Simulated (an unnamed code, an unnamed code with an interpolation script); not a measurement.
# Settings in Wannier-interpolated G0W0: Bi2Te2Pb2S3 (P-3m1)

How do the Wannier model and the GW settings move the interpolated bands of Bi2Te2Pb2S3 (P-3m1)?

Method: maximally localised Wannier functions, LDA, plane waves, PAW; PAW set soft_1, in the unnamed code.

This is a report of a sequence of runs, with most program output left out.

## Step 1: The structure

Symmetry: P-3m1, No. 164, trigonal system. The conventional cell has a = 4.258 Å, b = 4.258 Å, c = 16.943 Å, α = 90.00°, β = 90.00°, γ = 120.00°. Nearest to Bi lie 3 S at 3.02 Å and 3 Te at 3.04 Å. Nearest to Te lie 3 Bi at 3.04 Å. Nearest to Pb lie 6 S at 2.99 to 3.00 Å. Nearest to S lie 3 Pb at 2.99 Å and 3 Bi at 3.02 Å. Nearest to S lie 6 Pb at 3.00 Å. Farther neighbours and most contacts between anions are not listed.

Coordinates:

```cif
data_structure
_symmetry_space_group_name_H-M 'P 1'
_symmetry_Int_Tables_number 1
_cell_length_a 4.2579
_cell_length_b 4.2579
_cell_length_c 16.9431
_cell_angle_alpha 90.000
_cell_angle_beta 90.000
_cell_angle_gamma 120.000
_cell_volume 266.02
loop_
_atom_site_label
_atom_site_type_symbol
_atom_site_fract_x
_atom_site_fract_y
_atom_site_fract_z
_atom_site_occupancy
Bi1 Bi 0.00000 0.00000 0.19477 1
Bi2 Bi 0.00000 0.00000 0.80523 1
Te3 Te 0.33333 0.66667 0.91060 1
Te4 Te 0.66667 0.33333 0.08940 1
Pb5 Pb 0.33333 0.66667 0.60123 1
Pb6 Pb 0.66667 0.33333 0.39877 1
S7 S 0.33333 0.66667 0.29817 1
S8 S 0.66667 0.33333 0.70183 1
S9 S 0.00000 0.00000 0.50000 1
```

The cell and positions come from the Crystallography Open Database and are kept as given unless a step says otherwise. Spin-orbit coupling is left out unless a step names it.

## Step 2: Wannier model on 12×12×4

Localised functions give a small Hamiltonian that interpolates between mesh points at no cost.

Input file input.yaml:

```yaml
crystal:
  lattice:
    - [4.25788, 0.0, 0.0]
    - [-2.12894, 3.6874322463, 0.0]
    - [0.0, 0.0, 16.9431]
  atoms:
    - { symbol: Bi, position: [0.0, 0.0, 0.19477] }
    - { symbol: Bi, position: [0.0, 0.0, 0.80523] }
    - { symbol: Te, position: [0.3333333333, 0.6666666667, 0.9106] }
    - { symbol: Te, position: [0.6666666667, 0.3333333333, 0.0894] }
    - { symbol: Pb, position: [0.3333333333, 0.6666666667, 0.60123] }
    - { symbol: Pb, position: [0.6666666667, 0.3333333333, 0.39877] }
    - { symbol: S, position: [0.3333333333, 0.6666666667, 0.29817] }
    - { symbol: S, position: [0.6666666667, 0.3333333333, 0.70183] }
    - { symbol: S, position: [0.0, 0.0, 0.5] }
kpoints:
  mp_grid: { grid: [6, 6, 2] }
hamiltonian:
  xc: lda
  pseudopotentials: { kind: paw, paw: { folder: soft_1 }, xc_functional: pbe }
scf:
  occupations: { method: fixed }
  n_extra_bands: 141
output:
  wannier:
    kmesh: [12, 12, 4]
    projections:
      - { species: Bi, l: p, shell: 6 }
      - { species: Pb, l: p, shell: 6 }
      - { species: S, l: p, shell: 3 }
      - { species: Te, l: p, shell: 5 }
    minimise: true
    write_hr: true
    seedname: w
    conv_tol: 1.0e-06
    max_iter: 20000
    stability_check: false
    disentanglement:
      window: [2.81, 14.29]
      frozen_window: [2.81, 11.29]
      conv_tol: 1.0e-08
```

Started as:

```console
$ dft run input.yaml --threads 2 --pin off --max-ram 92160MiB --backend cuda --events-out ev --progress --plain --runs-dir out --devices 1 --max-vram 13GiB
```

It took 3.2 min on 1 × NVIDIA H100 80GB HBM3 (shared by 6 runs) with 2 threads of AMD EPYC 7R13 (Zen 3), shared host; peak memory 3.8 GiB.

Numbers from this step:

| Item | Value |
| --- | --- |
| gauge-invariant spread | 83.17 Å² |
| diagonal spread | 0.1130 Å² |
| off-diagonal spread | 1.914 Å² |
| total spread | 85.20 Å² |
| least projectability | 0.4523 |
| localisation steps | 3908 |
| disentanglement steps | 87 |
| r.m.s. interpolation error | 4.03e-4 eV |
| r.m.s. error near the gap | 5.09e-4 eV |

Near the gap the model misses directly solved bands by 0.5 meV r.m.s. and by 5 meV at most in the window tested. This tests the starting bands, not the corrections carried with them.

## Step 3: Wannier model on 6×6×2

input.yaml: that of step 2 with these lines changed.

```diff
@@ -25,3 +25,3 @@
   wannier:
-    kmesh: [12, 12, 4]
+    kmesh: [6, 6, 2]
     projections:
```

Elapsed: 26 s, on 1 × NVIDIA H100 80GB HBM3 (shared by 6 runs) with 2 threads; peak memory 1.3 GiB.

Numbers from this step:

| Quantity | Value |
| --- | --- |
| gauge-invariant spread | 77.53 Å² |
| diagonal spread | 0.1080 Å² |
| off-diagonal spread | 2.642 Å² |
| total spread | 80.28 Å² |
| least projectability | 0.4559 |
| localisation steps | 1302 |
| disentanglement steps | 27 |
| r.m.s. interpolation error | 0.005008 eV |
| r.m.s. error near the gap | 0.006182 eV |

Near the gap the model misses directly solved bands by 6.2 meV r.m.s. and by 57 meV at most in the window tested. This tests the starting bands, not the corrections carried with them.

Frozen up to 3.28 eV; above it the model need not follow the bands. The electronic bands at the labelled points (eV, zero at the valence-band top; v1 is the highest filled band, c1 the lowest empty one):

```tsv
point	v4	v3	v2	v1	c1	c2	c3	c4
Γ	-0.87	-0.79	-0.79	0.00	0.28	1.24	1.42	1.42
halfway	-1.34	-1.04	-0.72	-0.38	1.02	1.60	1.94	2.23
M	-1.44	-1.40	-1.17	-0.63	1.05	1.62	1.80	2.20
halfway	-1.37	-1.33	-0.98	-0.59	1.19	1.86	2.11	2.38
K	-1.80	-0.78	-0.76	-0.76	1.60	1.60	1.94	3.18
halfway	-1.22	-1.06	-0.61	-0.54	1.40	1.56	1.94	2.33
Γ	-0.87	-0.79	-0.79	0.00	0.28	1.24	1.42	1.42
halfway	-0.80	-0.80	-0.74	-0.18	0.48	1.13	1.47	1.47
A	-0.81	-0.81	-0.59	-0.35	0.70	0.94	1.57	1.57
halfway	-1.25	-1.05	-0.93	-0.56	1.25	1.57	2.10	2.23
L	-1.69	-1.45	-1.18	-0.46	0.76	1.85	1.96	2.25
halfway	-1.79	-1.28	-0.74	-0.70	1.52	1.68	2.06	2.34
H	-1.27	-1.24	-1.13	-1.13	1.92	1.92	2.29	2.64
halfway	-1.07	-0.98	-0.90	-0.70	1.76	1.77	1.84	1.89
A	-0.81	-0.81	-0.59	-0.35	0.70	0.94	1.57	1.57
jump to L	-1.69	-1.45	-1.18	-0.46	0.76	1.85	1.96	2.25
halfway	-1.61	-1.25	-1.17	-0.58	0.93	1.65	1.95	2.12
M	-1.44	-1.40	-1.17	-0.63	1.05	1.62	1.80	2.20
jump to H	-1.27	-1.24	-1.13	-1.13	1.92	1.92	2.29	2.64
halfway	-1.62	-0.92	-0.91	-0.91	1.74	1.74	2.07	2.92
K	-1.80	-0.78	-0.76	-0.76	1.60	1.60	1.94	3.18
```

The same for Kohn-Sham, solved directly:

```tsv
point	v4	v3	v2	v1	c1	c2	c3	c4
Γ	-0.87	-0.79	-0.79	0.00	0.28	1.24	1.42	1.42
M	-1.44	-1.40	-1.17	-0.63	1.05	1.62	1.80	2.20
K	-1.80	-0.78	-0.76	-0.76	1.60	1.60	1.94	3.18
Γ	-0.87	-0.79	-0.79	0.00	0.28	1.24	1.42	1.42
A	-0.81	-0.81	-0.59	-0.35	0.70	0.94	1.57	1.57
L	-1.69	-1.45	-1.18	-0.46	0.76	1.85	1.96	2.25
H	-1.27	-1.24	-1.13	-1.13	1.92	1.92	2.29	2.64
A	-0.81	-0.81	-0.59	-0.35	0.70	0.94	1.57	1.57
L	-1.69	-1.45	-1.18	-0.46	0.76	1.85	1.96	2.25
M	-1.44	-1.40	-1.17	-0.63	1.05	1.62	1.80	2.20
H	-1.27	-1.24	-1.13	-1.13	1.92	1.92	2.29	2.64
K	-1.80	-0.78	-0.76	-0.76	1.60	1.60	1.94	3.18
```

## Step 4: A faulty Wannier input

input.yaml: that of step 3 with these lines changed.

```diff
@@ -38,4 +38,4 @@
     disentanglement:
-      window: [2.81, 14.29]
-      frozen_window: [2.81, 11.29]
+      window: [-5.21, 6.28]
+      frozen_window: [-5.21, 3.28]
       conv_tol: 1.0e-08
```

Run time: 15 s. Hardware: 1 × NVIDIA H100 80GB HBM3 (shared by 6 runs) with 2 threads; peak memory 1.3 GiB.

The self-consistent loop converged; the step after it was not made. The program's words: output.wannier: at mesh point 0 (counted from 0) output.wannier.disentanglement.window holds 13 states for 27 functions, beside 0 of inner shells that are left out. Raise the window's top, and output.wannier.disentanglement.top_band where it is typed. No Wannier file is written

The fault put into this input: windows typed from the Fermi level.

## Step 5: G0W0: 6×6×2 mesh, 1109 empty bands, screening to 150 eV, PAW set soft_1 files

G0W0 replaces the xc potential by the self-energy, built once from these orbitals. Only a window of levels is corrected, while the sums run over the empty bands that the input names.

This step: G0W0 on LDA, plane waves, PAW; PAW set soft_1.

input.yaml, the sections that differ from step 4:

```yaml
scf:
  occupations: { method: fixed }
gw:
  n_empty_bands: 1109
  ecut_chi: 150.0
  qp_bands: [v15, c9]
  screening: { model: contour_deformation }
# crystal, kpoints, hamiltonian: as in step 4
# output: removed
```

The job ended after 13 min (1 × NVIDIA H100 80GB HBM3 (shared by 6 runs) with 2 threads; peak memory 3.9 GiB; 21 min of CPU time).

The G0W0 gap on the mesh is 0.642 eV.

## Step 6: G0W0: 3×3×1 mesh, 1109 empty bands, screening to 150 eV, PAW set soft_1 files

input.yaml: that of step 5 with these lines changed.

```diff
@@ -16,3 +16,3 @@
 kpoints:
-  mp_grid: { grid: [6, 6, 2] }
+  mp_grid: { grid: [3, 3, 1] }
 hamiltonian:
```

Run time: 46 s. Hardware: 1 × NVIDIA H100 80GB HBM3 (shared by 6 runs) with 2 threads; peak memory 2.2 GiB; 63 s of CPU time.

The G0W0 gap on the mesh is 0.569 eV.

## Step 7: G0W0: 6×6×2 mesh, 515 empty bands, screening to 90 eV, PAW set soft_1 files

input.yaml: that of step 6 with these lines changed.

```diff
@@ -16,3 +16,3 @@
 kpoints:
-  mp_grid: { grid: [3, 3, 1] }
+  mp_grid: { grid: [6, 6, 2] }
 hamiltonian:
@@ -23,4 +23,4 @@
 gw:
-  n_empty_bands: 1109
-  ecut_chi: 150.0
+  n_empty_bands: 515
+  ecut_chi: 90
   qp_bands: [v15, c9]
```

Wall time 2.6 min (1 × NVIDIA H100 80GB HBM3 (shared by 6 runs) with 2 threads); peak memory 2.4 GiB; 4 min of CPU time.

The G0W0 gap on the mesh is 0.598 eV.

## Step 8: G0W0: 6×6×2 mesh, 1109 empty bands, screening to 150 eV, plasmon pole, PAW set soft_1 files

input.yaml: that of step 7 with these lines changed.

```diff
@@ -23,5 +23,5 @@
 gw:
-  n_empty_bands: 515
-  ecut_chi: 90
+  n_empty_bands: 1109
+  ecut_chi: 150.0
   qp_bands: [v15, c9]
-  screening: { model: contour_deformation }
+  screening: { model: godby_needs }
```

Wall time 16 min (1 × NVIDIA H100 80GB HBM3 (shared by 6 runs) with 2 threads); peak memory 17 GiB.

The G0W0 gap on the mesh is 0.640 eV.

## Step 9: Interpolated results

Times are wall times on 1 × NVIDIA H100 80GB HBM3 (shared by 6 runs) with 2 threads of AMD EPYC 7R13 (Zen 3), shared host, good to a factor of about two.

```tsv
GW mesh	empty bands	cutoff (eV)	frequency	gap on mesh (eV)	gap over zone (eV)	direct gap (eV)	valence width (eV)	GW time
6×6×2	1109	150	contour deformation	0.642	0.642	0.642	5.049	13 min
3×3×1	1109	150	contour deformation	0.569	0.565	0.565	5.084	46 s
6×6×2	515	90	contour deformation	0.598	0.598	0.598	5.168	2.6 min
6×6×2	1109	150	plasmon pole	0.640	0.640	0.640	5.365	16 min
```

## Step 10: What came out

```
6×6×2 mesh, 1109 empty bands, screening to 150 eV, PAW set soft_1 files               : 0.64 eV
3×3×1 mesh, 1109 empty bands, screening to 150 eV, PAW set soft_1 files               : 0.56 eV
6×6×2 mesh, 515 empty bands, screening to 90 eV, PAW set soft_1 files                 : 0.60 eV
6×6×2 mesh, 1109 empty bands, screening to 150 eV, plasmon pole, PAW set soft_1 files : 0.64 eV
```

The largest change, −0.08 eV in the gap over the zone, comes with 3×3×1 mesh, 1109 empty bands, screening to 150 eV, PAW set soft_1 files. The first run is a reference, not a converged one, and where a row moves several settings no single cause can be named. Rows on another GW mesh add that mesh's corrections to the bands of the one model. Coarser Wannier mesh (6×6×2): the miss near the gap goes from under 1 (the model on 12×12×4) to 6 meV and the total spread from 85.2 to 80.3 Å². With 3×3×1 mesh, 1109 empty bands, screening to 150 eV, PAW set soft_1 files the gap over the zone moves by −0.08 eV and that on the mesh by −0.07 eV. With 6×6×2 mesh, 515 empty bands, screening to 90 eV, PAW set soft_1 files the gap over the zone moves by −0.04 eV and that on the mesh by −0.04 eV. With 6×6×2 mesh, 1109 empty bands, screening to 150 eV, plasmon pole, PAW set soft_1 files the gap over the zone moves by −0.002 eV and that on the mesh by −0.002 eV. Gaps over the zone and on the mesh differ where an edge lies off the mesh, or where a GW run starts from another density: the starting gap over the zone is 0.277 eV, on the GW meshes it is 0.277 eV and 0.281 eV. The 6×6×2 mesh is coarse for this cell (its supercell is 26 Å along the shortest edge). The RPA ε∞ on it, from the LDA start, is 20.18 and 34.62; such meshes misread the long-range screening, most where the gap is narrow. The many-body steps are scalar-relativistic: spin-orbit coupling is not in them.

[Paths, hosts, dates, memory and timing lines, banners, echoed tables and standing remarks are left out of the program output.]

[Logs are printed without paths, hosts, clocks, repeated set-up lines and the standing remarks that a program may print on its own settings, such as how far it seeks lower states.]

[Runs of the session that timed out or met a known fault of the program may be left out.]

[Hosts, paths, dates, database ids (printed as entryN), source tags and the programs' standing remarks are cut or masked in the printed files.]
